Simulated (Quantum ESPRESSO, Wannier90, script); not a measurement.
# Fe3Ge: do exchange couplings predict the energies of magnetic orders?, part 2 of 2

How well do couplings taken about one state of Fe3Ge predict the energy of another order?

Quantum ESPRESSO, Wannier90 and TB2J; PBE, plane waves, collinear spins.

So far. Step 2 (Collinear state): The run ends ferromagnetic, in the typed pattern.

## (8) Order with parallel moments +++

Level of this step: PBE plane-wave DFT, collinear spins, PseudoDojo norm-conserving scalar-relativistic potentials (Quantum ESPRESSO).

Each order is converged on its own, with no rigid moments, to test what the couplings predict.

order.in reads:

```
&control
  calculation = 'scf', prefix = 'w', outdir = './tmp', pseudo_dir = './pseudo'
/
&system
  ibrav = 0, nat = 4, ntyp = 2
  ecutwfc = 68
  occupations = 'smearing', smearing = 'fd', degauss = 0.003675
  nspin = 2
  starting_magnetization(1) = 0.262
/
&electrons
  conv_thr = 1e-07, mixing_beta = 0.25, mixing_mode = 'local-TF', electron_maxstep = 100
/
CELL_PARAMETERS angstrom
 0.00000000 2.87558543 2.87558543
 2.87558543 0.00000000 2.87558543
 2.87558543 2.87558543 0.00000000
ATOMIC_SPECIES
 Fe 1.0 Fe.upf
 Ge 1.0 Ge.upf
ATOMIC_POSITIONS crystal
 Fe 0.50000000 0.50000000 0.50000000
 Fe 0.25000000 0.25000000 0.25000000
 Fe 0.75000000 0.75000000 0.75000000
 Ge 0.00000000 0.00000000 0.00000000
K_POINTS automatic
 9 9 9 0 0 0
```

On the command line:

```
$ OMP_NUM_THREADS=1 mpirun -n 4 pw.x -nk 4 -in order.in > order.out
```

Output:

```text
[excerpt: banner, timings and solver notes left out]
[banner, memory and clock lines left out]
     bravais-lattice index     =            0
     lattice parameter (alat)  =       7.6849  a.u.
     unit-cell volume          =     320.9264 (a.u.)^3
     number of atoms/cell      =            4
     number of atomic types    =            2
     number of electrons       =        62.00
[...]
xc contribution           =    -150.56849121 Ry
     ewald contribution        =    -644.60607572 Ry
     total magnetization       =     6.06 Bohr mag/cell
     absolute magnetization    =     6.59 Bohr mag/cell
     convergence has been achieved in  14 iterations
     XML data file, charge density, pseudopotentials, collected wavefunctions
                                        0.00s GPU  (     922 calls)
                                        0.00s GPU  (     922 calls)
[key lines of the parts left out:]
!    total energy              =    -930.60313157 Ry
the Fermi energy is    18.7311 ev
```

Run time: 66 s. Hardware: 4 MPI ranks of Arm Neoverse V1, shared host.

The typed signs were kept, and the largest moment is 2.58 μB.

## (9) Order antiferro q=(0,1/2,1/2) +−+−+−

The next order is run with the same settings on a mesh of roughly like spacing.

order.in reads:

```
&control
  calculation = 'scf', prefix = 'w', outdir = './tmp', pseudo_dir = './pseudo'
/
&system
  ibrav = 0, nat = 8, ntyp = 3
  ecutwfc = 68
  occupations = 'smearing', smearing = 'fd', degauss = 0.003675
  nspin = 2
  starting_magnetization(1) = 0.262
  starting_magnetization(2) = -0.262
/
&electrons
  conv_thr = 1e-07, mixing_beta = 0.25, mixing_mode = 'local-TF', electron_maxstep = 100
/
CELL_PARAMETERS angstrom
 0.00000000 2.87558543 2.87558543
 5.75117086 0.00000000 5.75117086
 5.75117086 2.87558543 2.87558543
ATOMIC_SPECIES
 Fe1 1.0 Fe.upf
 Fe2 1.0 Fe.upf
 Ge 1.0 Ge.upf
ATOMIC_POSITIONS crystal
 Fe1 0.50000000 0.00000000 0.50000000
 Fe2 0.50000000 0.50000000 0.50000000
 Fe1 0.25000000 0.00000000 0.25000000
 Fe2 0.25000000 0.50000000 0.25000000
 Fe1 0.75000000 0.00000000 0.75000000
 Fe2 0.75000000 0.50000000 0.75000000
 Ge 0.00000000 0.00000000 0.00000000
 Ge 0.00000000 0.50000000 0.00000000
K_POINTS automatic
 9 9 9 0 0 0
```

Output:

```text
[excerpt: banner, timings and solver notes left out]
[banner, memory and clock lines left out]
     bravais-lattice index     =            0
     lattice parameter (alat)  =       7.6849  a.u.
     unit-cell volume          =     641.8528 (a.u.)^3
     number of atoms/cell      =            8
     number of atomic types    =            3
     number of electrons       =       124.00
[...]
xc contribution           =    -300.99806773 Ry
     ewald contribution        =   -1289.21215145 Ry
     total magnetization       =     0.00 Bohr mag/cell
     absolute magnetization    =    11.95 Bohr mag/cell
     convergence has been achieved in  16 iterations
     XML data file, charge density, pseudopotentials, collected wavefunctions
                                        0.00s GPU  (    4264 calls)
                                        0.00s GPU  (    4264 calls)
[key lines of the parts left out:]
!    total energy              =   -1861.13717268 Ry
the Fermi energy is    18.8566 ev
```

Wall time 33 min (4 MPI ranks).

The typed signs were kept, and the largest moment is 2.57 μB.

## (10) Order antiferro q=(0,0,1/2) +−+−+−

The next order is run with the same settings on a mesh of roughly like spacing.

This run holds the same structure in another cell (b 8.133 → 4.067 Å, c 7.044 → 8.133 Å, α 30.0 → 60.0°, β 54.7 → 60.0°).

order.in reads:

```
&control
  calculation = 'scf', prefix = 'w', outdir = './tmp', pseudo_dir = './pseudo'
/
&system
  ibrav = 0, nat = 8, ntyp = 3
  ecutwfc = 68
  occupations = 'smearing', smearing = 'fd', degauss = 0.003675
  nspin = 2
  starting_magnetization(1) = 0.262
  starting_magnetization(2) = -0.262
/
&electrons
  conv_thr = 1e-07, mixing_beta = 0.25, mixing_mode = 'local-TF', electron_maxstep = 100
/
CELL_PARAMETERS angstrom
 0.00000000 2.87558543 2.87558543
 2.87558543 0.00000000 2.87558543
 5.75117086 5.75117086 0.00000000
ATOMIC_SPECIES
 Fe1 1.0 Fe.upf
 Fe2 1.0 Fe.upf
 Ge 1.0 Ge.upf
ATOMIC_POSITIONS crystal
 Fe1 0.50000000 0.50000000 0.25000000
 Fe2 0.50000000 0.50000000 0.75000000
 Fe1 0.25000000 0.25000000 0.12500000
 Fe2 0.25000000 0.25000000 0.62500000
 Fe1 0.75000000 0.75000000 0.37500000
 Fe2 0.75000000 0.75000000 0.87500000
 Ge 0.00000000 0.00000000 0.00000000
 Ge 0.00000000 0.00000000 0.50000000
K_POINTS automatic
 10 10 5 0 0 0
```

Output:

```text
[excerpt: banner, timings and solver notes left out]
[banner, memory and clock lines left out]
     bravais-lattice index     =            0
     lattice parameter (alat)  =       7.6849  a.u.
     unit-cell volume          =     641.8528 (a.u.)^3
     number of atoms/cell      =            8
     number of atomic types    =            3
     number of electrons       =       124.00
[...]
xc contribution           =    -301.04046858 Ry
     ewald contribution        =   -1289.21215145 Ry
     total magnetization       =    -0.00 Bohr mag/cell
     absolute magnetization    =    12.07 Bohr mag/cell
     convergence has been achieved in  16 iterations
     XML data file, charge density, pseudopotentials, collected wavefunctions
                                        0.00s GPU  (    1863 calls)
                                        0.00s GPU  (    1863 calls)
[key lines of the parts left out:]
!    total energy              =   -1861.17187599 Ry
the Fermi energy is    18.8463 ev
```

Run time: 9.2 min. Hardware: 4 MPI ranks.

The typed signs were kept, and the largest moment is 2.60 μB.

## (11) The test

With E = −Σ J e·e over ordered pairs, the couplings give each order's energy by summing J times the product of the signs. Wavevectors q are fractions of the reciprocal vectors of the primitive cell. Both columns are counted from the first order, in meV a magnetic atom.

```
                         order  largest moment (μB)  self-consistent  from the couplings
                     ferro +++                 2.58              0.0                 0.0
antiferro q=(0,1/2,1/2) +−+−+−                 2.57            156.7               156.7
  antiferro q=(0,0,1/2) +−+−+−                 2.60             78.0               134.1
```

## (12) Outcome

| Property | Result |
| --- | --- |
| energy of antiferro q=(0,1/2,1/2) +−+−+− above the first order | 156.7 meV self-consistent, 156.7 meV from the couplings |
| energy of antiferro q=(0,0,1/2) +−+−+− above the first order | 78.0 meV self-consistent, 134.1 meV from the couplings |

What this shows: For antiferro q=(0,1/2,1/2) +−+−+− the couplings predict 156.7 meV and the self-consistent runs give 156.7 meV, a ratio of 1.00. For antiferro q=(0,0,1/2) +−+−+− the couplings predict 134.1 meV and the self-consistent runs give 78.0 meV, a ratio of 1.72. Of the orders run, ferro +++ lies lowest. The couplings were taken on one mesh alone. Bonds that symmetry makes equal differ by up to 115 % of the largest coupling, so the Wannier model or TB2J's handling of it breaks the symmetry, and the couplings are unreliable; the predicted energies can change with the choice among symmetry-equal directions of an order. The couplings reach to 7.5 Å, describe small rotations about one state, and rest on the on-site splitting alone; TB2J also has known faults with misplaced Wannier centres. Other orders than these were not tried. The cell comes from a database of computed structures and need not be a phase that has been made.

[Logs and program files are shortened in this print: banners, set-up blocks, solver, clock and traceback lines can be left out without a mark of their own.]

[Logs are printed without paths, hosts, clocks, repeated set-up lines and the standing remarks that a program may print on its own settings, such as how far it seeks lower states.]

[Hosts, paths, dates, database ids (printed as entryN), source tags and the programs' standing remarks are cut or masked in the printed files.]

[Where a cell is said to come from a database of computed structures, the database is the Materials Project.]

[Lattice constants of own cells that a recipe calls measured were typed without a cited source.]

[This study's Quantum ESPRESSO runs used version 7.5.]
